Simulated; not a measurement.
**EuCuAs: which magnetic order is lowest**

Wanted: the moments of EuCuAs and the energy of each order that was tried.

Main program and level: unnamed code; PBEsol with U = 6 eV on Eu f; plane-wave spin-polarised DFT, collinear, default PAW files, self-consistent single point.

**What experiment says.**

For EuCuAs, hexagonal BeZrSi-type (powder, zero field, 1.5 K), “Interplay between Magnetism and Topology: Large Topological Hall Effect in an Antiferromagnetic Topological Insulator, EuCuAs” (2023, pmc:10273232) gives, by powder neutron diffraction: moment (ordered moment per Eu2+ in the helical phase) 6.95 ± 0.02 μB [refined ordered moment in an incommensurate helical structure, not a collinear state].

## 1. The structure

It takes space group P6_3/mmc (No. 194, hexagonal). The conventional cell has a = 4.199 Å, b = 4.199 Å, c = 8.334 Å, α = 90.00°, β = 90.00°, γ = 120.00°. Nearest to Eu lie 6 As at 3.20 Å and 6 Cu at 3.20 Å. Nearest to Cu lie 3 As at 2.42 Å and 6 Eu at 3.20 Å. Nearest to As lie 3 Cu at 2.42 Å and 6 Eu at 3.20 Å. Farther neighbours are not listed.

As a file:

```cif
data_structure
_symmetry_space_group_name_H-M 'P6_3/mmc'
_symmetry_Int_Tables_number 194
_cell_length_a 4.1988
_cell_length_b 4.1988
_cell_length_c 8.3340
_cell_angle_alpha 90.000
_cell_angle_beta 90.000
_cell_angle_gamma 120.000
_cell_volume 127.24
loop_
_atom_site_label
_atom_site_type_symbol
_atom_site_symmetry_multiplicity
_atom_site_Wyckoff_symbol
_atom_site_fract_x
_atom_site_fract_y
_atom_site_fract_z
_atom_site_occupancy
Eu1 Eu 2 a 0.00000 0.00000 0.50000 1
Cu1 Cu 2 d 0.66667 0.33333 0.25000 1
As1 As 2 c 0.33333 0.66667 0.25000 1
```

## 2. Order 1, typed as ferro ++

A self-consistent run from these starting moments shows which magnetic state they lead to.

All moments start parallel, the simplest order.

Contents of input.yaml:

```yaml
crystal:
  lattice:
    - [4.1987926088, 0.0, 0.0]
    - [-2.0993963044, 3.6362610644, 0.0]
    - [0.0, 0.0, 8.33399635]
  atoms:
    - { symbol: Eu, position: [0.0, 0.0, 0.5], spin: 7.0 }
    - { symbol: Eu, position: [0.0, 0.0, 0.0], spin: 7.0 }
    - { symbol: Cu, position: [0.66666667, 0.33333333, 0.25] }
    - { symbol: Cu, position: [0.33333333, 0.66666667, 0.75] }
    - { symbol: As, position: [0.33333333, 0.66666667, 0.25] }
    - { symbol: As, position: [0.66666667, 0.33333333, 0.75] }
magnetization:
  spin_polarized: true
kpoints:
  mp_grid: { grid: [12, 12, 6] }
hamiltonian:
  xc: pbesol
  hubbard:
    sites: [{ species: Eu, l: f, u_eff: 6.0 }]
    projectors: ortho-atomic
scf:
  occupations: { method: fermi_dirac, width: 0.05 }
checkpoint:
  write: ground.run
  compress: false
  write_wavefunctions: false
  write_every: 100000
```

Started as:

```
$ dft run input.yaml --threads 4 --pin off --max-ram 8192MiB --backend cpu --events-out ev --progress --plain --runs-dir out
```

Numbers of over 12 decimals in the logs are rounded to 6 here.

Output:

```text
Engine: dft, aarch64-unknown-linux-gnu
Pseudopotentials: kind: paw
Pseudopotential: Eu, paw, valence charge 17, recommended cutoff 420 eV (normal), Eu.paw
Pseudopotential: Cu, paw, valence charge 19, recommended cutoff 420 eV (normal), Cu.paw
Pseudopotential: As, paw, valence charge 15, recommended cutoff 420 eV (normal), As.paw
Functional definition: PBEsol
  exchange = pbesol_x
  correlation = pbesol_c
Crystal: 6 atoms, lattice volume = 127.243 Å³
Basis set: ecut = 420 eV, 2457 PW (Γ)
Bands: 70, of which v1, the nominal top of the filled ones, is band 51 counted from 1 (50 counted from 0)
Symmetry: 24 space group operations
Space group: P63/mmc (ITA 194), of the structure as read, at distance tolerance 5.0e-5 Å
Magnetic group: BNS 194.263 (UNI 1493), of the structure as read, at distance tolerance 5.0e-5 Å
k-points: 76 of 864
Non-local potential: Eu, projectors of the file, l = 0: 3, l = 1: 2, l = 2: 2, l = 3: 3
Non-local potential: Cu, projectors of the file, l = 0: 3, l = 1: 2, l = 2: 3, l = 3: 1
Non-local potential: As, projectors of the file, l = 0: 2, l = 1: 2, l = 2: 3, l = 3: 1
PAW form: soft (Blöchl's): semilocal exchange-correlation on the pseudo side does not see the compensation charge
PAW frozen core: Eu, regenerated for the run's functional, and the local potential with it (the file was generated under x = pbe(κ = 0.804, μ = 0.219515), c = pbe(β = 0.066725))
PAW frozen core: Cu, regenerated for the run's functional, and the local potential with it (the file was generated under x = pbe(κ = 0.804, μ = 0.219515), c = pbe(β = 0.066725))
PAW frozen core: As, regenerated for the run's functional, and the local potential with it (the file was generated under x = pbe(κ = 0.804, μ = 0.219515), c = pbe(β = 0.066725))
PAW one-centre angular grid: Eu, 590 points (default); XC on 64 Gauss nodes
PAW one-centre angular grid: Cu, 590 points (default); XC on 64 Gauss nodes
PAW one-centre angular grid: As, 590 points (default); XC on 64 Gauss nodes
Initial density: superposition of atomic densities (chi_scale 0.1, normalization cell, long waves kept (reshape's long-wave potential 0.00 eV rms))
Initial wavefunctions: pseudopotential atomic-orbital guess
Functional: x = pbesol(κ = 0.804, μ = 0.123457), c = pbesol(β = 0.046)
SCF iter   1: F=—  HF=-40135.325094 eV  |F-HF|=—  |Δ(HF+E_count)|=         —  Δρ=8.57e-2 (↑8.57e-2 ↓6.93e-2)  dr2=2.02e1  dr2_m=1.06e0  M=14.061 μB ∫|m|=14.378 μB  β_m=0.30  ethr=3.10e-3  ⟨swp⟩=5.6  Hψ=35997  notcnv=0  defer=197
preconditioner: auto → Kerker (q_TF=auto, 2.630 Å⁻¹)  [metal: Δε(μ)=0.002 eV  Ē_g=11.075 eV  σ=0.050 eV  W_gap=0.01  n_scr=36 (ndim 8)  ℏωp=25.9 eV  f_vac=0.000  D(μ)=2.55/eV (n_scr^D=22)]
spin=Collinear: Kerker preconditioning applied to the charge; magnetization (m = ρ↑ − ρ↓) channel mixes plain (no charge-response kernel on spin).
SCF iter   2: F=—  HF=-40135.241771 eV  |F-HF|=—  |Δ(HF+E_count)|=   8.33e-2  Δρ=3.59e-2 (↑3.59e-2 ↓2.82e-2)  dr2=2.02e0  dr2_m=4.27e-1  M=14.016 μB ∫|m|=14.230 μB  β_m=0.29  ethr=3.10e-3  ⟨swp⟩=3.0  Hψ=24627  notcnv=0
SCF iter   3: F=—  HF=-40135.448145 eV  |F-HF|=—  |Δ(HF+E_count)|=   2.06e-1  Δρ=2.77e-2 (↑2.77e-2 ↓1.77e-2)  dr2=1.50e0  dr2_m=2.66e-1  M=14.059 μB ∫|m|=14.329 μB  β_m=0.44  ethr=1.98e-3  ⟨swp⟩=2.4  Hψ=18926  notcnv=0  defer=1
SCF iter   4: F=—  HF=-40136.586815 eV  |F-HF|=—  |Δ(HF+E_count)|=    1.14e0  Δρ=1.77e-2 (↑1.77e-2 ↓8.40e-3)  dr2=6.59e-1  dr2_m=8.11e-2  M=14.050 μB ∫|m|=14.373 μB  β_m=0.49  ethr=1.47e-3  ⟨swp⟩=3.2  Hψ=18915  notcnv=0
SCF iter   5: F=—  HF=-40136.851693 eV  |F-HF|=—  |Δ(HF+E_count)|=   2.65e-1  Δρ=3.64e-3 (↑3.64e-3 ↓2.78e-3)  dr2=4.98e-2  dr2_m=3.72e-3  M=14.038 μB ∫|m|=14.377 μB  β_m=0.48  ethr=6.46e-4  ⟨swp⟩=4.1  Hψ=26118  notcnv=0  defer=2
SCF iter   6: F=—  HF=-40136.842024 eV  |F-HF|=—  |Δ(HF+E_count)|=   9.67e-3  Δρ=3.74e-3 (↑3.74e-3 ↓1.88e-3)  dr2=2.14e-2  dr2_m=4.33e-3  M=14.032 μB ∫|m|=14.366 μB  β_m=0.74  ethr=4.89e-5  ⟨swp⟩=3.2  Hψ=16833  notcnv=0  defer=4
SCF iter   7: F=—  HF=-40136.866409 eV  |F-HF|=—  |Δ(HF+E_count)|=   2.44e-2  Δρ=7.82e-4 (↑7.82e-4 ↓6.95e-4)  dr2=3.70e-3  dr2_m=1.29e-4  M=14.036 μB ∫|m|=14.373 μB  β_m=0.75  ethr=2.10e-5  ⟨swp⟩=2.8  Hψ=21343  notcnv=0
SCF iter   8: F=—  HF=-40136.867886 eV  |F-HF|=—  |Δ(HF+E_count)|=   1.48e-3  Δρ=2.44e-4 (↑2.28e-4 ↓2.44e-4)  dr2=4.78e-4  dr2_m=1.29e-5  M=14.036 μB ∫|m|=14.376 μB  β_m=0.86  ethr=3.63e-6  ⟨swp⟩=2.0  Hψ=19186  notcnv=0
SCF iter   9: F=—  HF=-40136.867850 eV  |F-HF|=—  |Δ(HF+E_count)|=   3.51e-5  Δρ=1.18e-4 (↑1.18e-4 ↓9.22e-5)  dr2=8.65e-5  dr2_m=1.88e-6  M=14.037 μB ∫|m|=14.381 μB  β_m=0.79  ethr=4.69e-7  ⟨swp⟩=2.0  Hψ=17519  notcnv=0
Initial density: handed on by an earlier stage of this run
iter 1 solved again at ethr=8.34e-8 eV; its pass at ethr=9.80e-7 eV (dr2=8.51e-5 eV) is discarded
SCF iter   1: F=—  HF=-40136.867917 eV  |F-HF|=—  |Δ(HF+E_count)|=         —  Δρ=1.44e-4 (↑1.44e-4 ↓9.25e-5)  dr2=1.03e-4  dr2_m=4.03e-6  M=14.037 μB ∫|m|=14.380 μB  ethr=8.34e-8  ⟨swp⟩=2.5  Hψ=76227  notcnv=0
iteration 1: the SCF starts in the orbital order of the open f shells that the search before it chose, by its bands or by converging an SCF in each of two, with that order's moments; no other order was found more than 0.2 meV higher (one found slightly lower counts as degenerate)
preconditioner: auto → Kerker (q_TF=auto, 2.630 Å⁻¹)  [metal: Δε(μ)=0.056 eV  Ē_g=11.676 eV  σ=0.050 eV  W_gap=0.26  n_scr=36 (ndim 8)  ℏωp=25.9 eV  f_vac=0.000  D(μ)=0.76/eV (n_scr^D=2)]
spin=Collinear: Kerker preconditioning applied to the charge; magnetization (m = ρ↑ − ρ↓) channel mixes plain (no charge-response kernel on spin).
SCF iter   2: F=—  HF=-40136.867940 eV  |F-HF|=—  |Δ(HF+E_count)|=   2.32e-5  Δρ=1.86e-4 (↑1.86e-4 ↓8.36e-5)  dr2=1.15e-4  dr2_m=4.99e-6  M=14.038 μB ∫|m|=14.383 μB  β_m=0.30  ethr=8.34e-8  ⟨swp⟩=2.8  Hψ=20105  notcnv=0
SCF iter   3: F=—  HF=-40136.867888 eV  |F-HF|=—  |Δ(HF+E_count)|=   5.15e-5  Δρ=6.34e-5 (↑6.34e-5 ↓5.47e-5)  dr2=3.62e-5  dr2_m=3.02e-7  M=14.038 μB ∫|m|=14.382 μB  β_m=0.38  ethr=8.34e-8  ⟨swp⟩=2.3  Hψ=16880  notcnv=0
SCF iter   4: F=—  HF=-40136.867876 eV  |F-HF|=—  |Δ(HF+E_count)|=   1.27e-5  Δρ=4.72e-5 (↑4.72e-5 ↓3.71e-5)  dr2=2.18e-5  dr2_m=1.94e-7  M=14.038 μB ∫|m|=14.382 μB  β_m=0.45  ethr=3.55e-8  ⟨swp⟩=2.8  Hψ=17020  notcnv=0
SCF iter   5: F=—  HF=-40136.867872 eV  |F-HF|=—  |Δ(HF+E_count)|=   3.71e-6  Δρ=3.71e-5 (↑3.11e-5 ↓3.71e-5)  dr2=8.44e-6  dr2_m=7.71e-8  M=14.037 μB ∫|m|=14.382 μB  β_m=0.50  ethr=2.14e-8  ⟨swp⟩=2.0  Hψ=11370  notcnv=0
SCF iter   6: F=—  HF=-40136.867869 eV  |F-HF|=—  |Δ(HF+E_count)|=   2.73e-6  Δρ=1.61e-5 (↑1.61e-5 ↓1.16e-5)  dr2=1.82e-6  dr2_m=4.62e-8  M=14.037 μB ∫|m|=14.383 μB  β_m=0.59  ethr=8.28e-9  ⟨swp⟩=2.0  Hψ=14895  notcnv=0
SCF iter   7: F=—  HF=-40136.867869 eV  |F-HF|=—  |Δ(HF+E_count)|=   3.61e-7  Δρ=1.30e-5 (↑1.30e-5 ↓1.23e-5)  dr2=7.07e-7  dr2_m=3.96e-9  M=14.037 μB ∫|m|=14.383 μB  β_m=0.69  ethr=1.78e-9  ⟨swp⟩=2.1  Hψ=14736  notcnv=0
SCF iter   8: F=-40136.867869 eV  HF=-40136.867869 eV  |F-HF|=8.67e-9  |Δ(HF+E_count)|=   1.67e-7  Δρ=3.73e-6 (↑3.73e-6 ↓3.57e-6)  dr2=6.02e-8  dr2_m=2.52e-9  M=14.037 μB ∫|m|=14.383 μB  ethr=9.80e-11  ⟨swp⟩=2.4  Hψ=31879  notcnv=0
SCF 1 converged in 8 iterations: F = -40136.867869 eV  dr2 = 6.02e-8
  greatest PAW one-centre occupation: 1.000 electrons in one spin orbital (limit 2), on the Eu atom at site 1 (counted from 0), in its partial waves of l = 0
SCF converged after 17 iterations (9 of them in the search for the orbital order of the open f shells)
Magnetization: 14.0373 μB (58.0186 up, 43.9814 down)
Absolute magnetization: 14.3790 μB (∫|ρ↑−ρ↓|, with the PAW one-centre terms)
Spin contamination: 0.0421 ħ² per cell (⟨S²⟩ above its minimum at these occupations)
Per-site moments (μB) at R_I (Å): [(6.908863, 1.318555), (6.908863, 1.318555), (-0.021298, 0.999972), (-0.021298, 0.999972), (-0.043644, 0.999972), (-0.043644, 0.999972)]
Free energy (F): -40136.867869 eV
Harris-Foulkes:  -40136.867869 eV  (|F-HF|=8.67e-9)
Internal energy: -40136.861625 eV  (E = F + TS)
E sigma→0 (E₀):  -40136.864747 eV
Entropy (-TS):   -0.006244 eV (-1.041 meV/atom)
Fermi energy:    12.690663 eV
--- Per-component energies (eV) ---
  E_band       = -1239.350485
  E_kinetic    = 1512.369878
  E_local      = -17127.067962  (includes V_loc(G=0)·N_el)
  E_nonlocal   = 417.999838
  E_hartree    = 7848.931507
  E_xc         = -686.900798
  E_vxc        = -793.749521  (∫ρ·V_xc dr)
  E_hubbard    = 0.406590  (on-site DFT+U / exact-exchange correction)
  E_vhub       = -40.906487  (the Hubbard potential's part of the band-sum identity)
  E_paw        = -19427.086188  (= ΣΔE_a)
  E_vpaw       = -905.877062  (= ΣTr[D̂ρ^β])
  E_aug_tail   = 0.000514  (compensation charges beyond the density's cutoff)
  E_ewald      = -12679.033928
  E_core_change = 3.518924  (= ΣΔE_core)
  E_smearing   = -0.006244  (= −TS)
  E_closure    = 0.000000  (closes the sum)
  Σ components = -40136.867869   (vs F -40136.867869, Δ=0.00e0)
Occupation matrices written to <dir>
```

Elapsed: 72 s, on 4 threads of Arm Neoverse V2, shared host; peak memory 1.4 GiB.

The column dr2 measures how far the density is from self-consistency, as an energy; F and HF (Harris–Foulkes) agree once it is small.

Site moment by atom:

| atom | site moment (μB) |
| --- | --- |
| Eu1 | 6.91 |
| Eu2 | 6.91 |
| Cu3 | -0.02 |
| Cu4 | -0.02 |
| As5 | -0.04 |
| As6 | -0.04 |

The run ends ferromagnetic, with moments up to 6.91 μB.

## 3. Order 2, typed as antiferro +−

Now an order with opposed moments, at the same cutoff and smearing.

input.yaml, as its differences from that of step 2:

```diff
@@ -7,3 +7,3 @@
     - { symbol: Eu, position: [0.0, 0.0, 0.5], spin: 7.0 }
-    - { symbol: Eu, position: [0.0, 0.0, 0.0], spin: 7.0 }
+    - { symbol: Eu, position: [0.0, 0.0, 0.0], spin: -7.0 }
     - { symbol: Cu, position: [0.66666667, 0.33333333, 0.25] }
@@ -28 +28,6 @@
   write_every: 100000
+output:
+  write_density: true
+  write_potential: true
+  elf: true
+  volumetric_format: npy
```

Output:

```text
[...]
Crystal: 6 atoms, lattice volume = 127.243 Å³
Basis set: ecut = 420 eV, 2457 PW (Γ)
Bands: 70, of which v1, the nominal top of the filled ones, is band 51 counted from 1 (50 counted from 0)
Symmetry: 12 space group operations
[...]
k-points: 100 of 864
[...]
Starting magnetic order: altermagnet, g-wave, bulk spin-momentum locking; spin-degenerate planes through Γ normal to [0 0 1], [1 -1 0], [1 2 0], [2 1 0] of the run's lattice
[...]
SCF iter   1: F=—  HF=-40135.309700 eV  |F-HF|=—  |Δ(HF+E_count)|=         —  Δρ=7.80e-2 (↑7.80e-2 ↓7.80e-2)  dr2=2.03e1  dr2_m=1.05e0  M=0.000 μB ∫|m|=14.113 μB  β_m=0.30  ethr=3.10e-3  ⟨swp⟩=5.7  Hψ=46734  notcnv=0  defer=485
[...]
SCF iter   9: F=-40136.860959 eV  HF=-40136.860959 eV  |F-HF|=6.55e-9  |Δ(HF+E_count)|=   1.46e-9  Δρ=1.62e-6 (↑1.11e-6 ↓1.62e-6)  dr2=9.51e-9  dr2_m=5.88e-10  M=-0.000 μB ∫|m|=14.322 μB  ethr=9.80e-11  ⟨swp⟩=4.3  Hψ=38684  notcnv=0
SCF 1 converged in 9 iterations: F = -40136.860959 eV  dr2 = 9.51e-9
[...]
SCF converged after 18 iterations (9 of them in the search for the orbital order of the open f shells)
Magnetization: -0.0000 μB (51.0000 up, 51.0000 down)
Absolute magnetization: 14.3360 μB (∫|ρ↑−ρ↓|, with the PAW one-centre terms)
[...]
Per-site moments (μB) at R_I (Å): [(6.915872, 1.318555), (-6.915876, 1.318555), (2.7043806128517205e-7, 0.999972), (2.7043806150818587e-7, 0.999972), (2.1330176034278684e-7, 0.999972), (2.133017601058213e-7, 0.999972)]
Free energy (F): -40136.860959 eV
[...]
Internal energy: -40136.854153 eV  (E = F + TS)
E sigma→0 (E₀):  -40136.857556 eV
Entropy (-TS):   -0.006806 eV (-1.134 meV/atom)
Fermi energy:    12.781939 eV
[...]
--- Band table (eV; the first three rows and the last of 200) ---
  k-point 0 ↑: bands = [... 47 lower, 12.1409, 12.1409, 13.1946, 13.1946, 13.3150, 13.5915, 14.1298, 14.6433, ... 15 higher]
  k-point 1 ↑: bands = [... 47 lower, 12.1888, 12.1888, 13.0896, 13.0896, 13.6375, 13.6879, 14.1294, 14.7203, ... 15 higher]
  k-point 2 ↑: bands = [... 47 lower, 12.3177, 12.3177, 12.8647, 12.8647, 13.7479, 14.0547, 14.4626, 14.9373, ... 15 higher]
  k-point 99 ↓: bands = [... 47 lower, 10.9724, 11.0151, 11.5516, 11.5516, 13.3430, 13.3430, 16.5876, 16.6352, ... 15 higher]
Occupation matrices written to <dir>
```

Elapsed: 96 s, on 4 threads; peak memory 1.6 GiB; 6.3 min of CPU time.

Site moment by atom:

| atom | site moment (μB) |
| --- | --- |
| Eu1 | 6.92 |
| Eu2 | -6.92 |
| Cu3 | 0.00 |
| Cu4 | 0.00 |
| As5 | 0.00 |
| As6 | 0.00 |

The run ends antiferromagnetic, with moments up to 6.92 μB, 1.15 meV an atom above the first run in free energy.

Spin density in the ac plane at fractional y = 0.333, with atoms of Cu and As within 0.2 Å of it.

Ten even steps from '0' (-3.64 × 1e-2 e/Å³) to '9' (3.64 × 1e-2 e/Å³), each cell a mean:
```
21012334444433
32223344444443
33333444555444
44444445566544
44444455555554
44444455444554
55555544454445
55555554333445
56666555444455
66776655555556
77887665555556
78997665555566
78987665555566
67776665555556
66666555555555
55555555555555
55555555555555
55555555555555
44444444444444
44444444444444
43334444444444
33223344444443
22112334444433
21002334444433
```
Columns run along a (4.2 Å), rows up along c (8.3 Å). Atoms in or near the plane, at fractional coordinates: Cu at (0.67, 0.25), As at (0.67, 0.75).

Valence density in the ac plane at fractional y = 0.333, with atoms of Cu and As within 0.2 Å of it. It is the smooth field of the valence electrons, not physical close to the nuclei.

Ten steps, logarithmic in the rise over the least value, from '_' (0 e/Å³) to '@' (52 e/Å³), each cell a mean:
```
____________________________
____________________________
__________________..________
______________..::::::..____
____________..::++**++--..__
____________..--##%%##++....
____________..--**##**==..__
____________....--==--::..__
________________........____
____________________________
____________________________
____________________________
____________________________
____________________________
____________________________
________________::::::..____
____________..::++##**==..__
____________..--%%@@%%++..__
____________..--##%%##++..__
______________..--====::____
__________________..________
____________________________
____________________________
____________________________
```
Columns run along a (4.2 Å), rows up along c (8.3 Å). Atoms in or near the plane, at fractional coordinates: Cu at (0.67, 0.25), As at (0.67, 0.75).

ELF in the ac plane at fractional y = 0.333, with atoms of Cu and As within 0.2 Å of it. It is the smooth field of the valence electrons, not physical close to the nuclei.

Ten even steps from '_' (0.05) to '@' (0.85), each cell a mean:
```
__......______..------::____
____________::==**####++--..
..______..::++##%%%%%%##**--
--::....::==##############**
==::::::--**##**==::--**##**
==::::::==**##**::....==####
==::::::==**##**--::::++####
==::::::--++####**++**####**
::..____..--**##%%%%%%%%##==
__________..--**##%%####==..
____....____..::==++++--..__
__..::::________........____
__......__________..________
______________..........____
............................
------------::............::
++******++--....--++==::..::
++******++--..::**@@##--..::
++******++--....++##**::..::
==++++++==--....::::::....::
::::::::::::::..........::::
____________..............__
____....________......______
__..::::__________....______
```
Columns run along a (4.2 Å), rows up along c (8.3 Å). Atoms in or near the plane, at fractional coordinates: Cu at (0.67, 0.25), As at (0.67, 0.75).

[end of part 1 of 2]

[Logs and program files are shortened in this print: banners, set-up blocks, solver, clock and traceback lines can be left out without a mark of their own.]

[Logs are printed without paths, hosts, clocks, repeated set-up lines and the standing remarks that a program may print on its own settings, such as how far it seeks lower states.]

[Hosts, paths, dates, database ids (printed as entryN), source tags and the programs' standing remarks are cut or masked in the printed files.]

[Where a cell is said to come from a database of computed structures, the database is the Materials Project.]
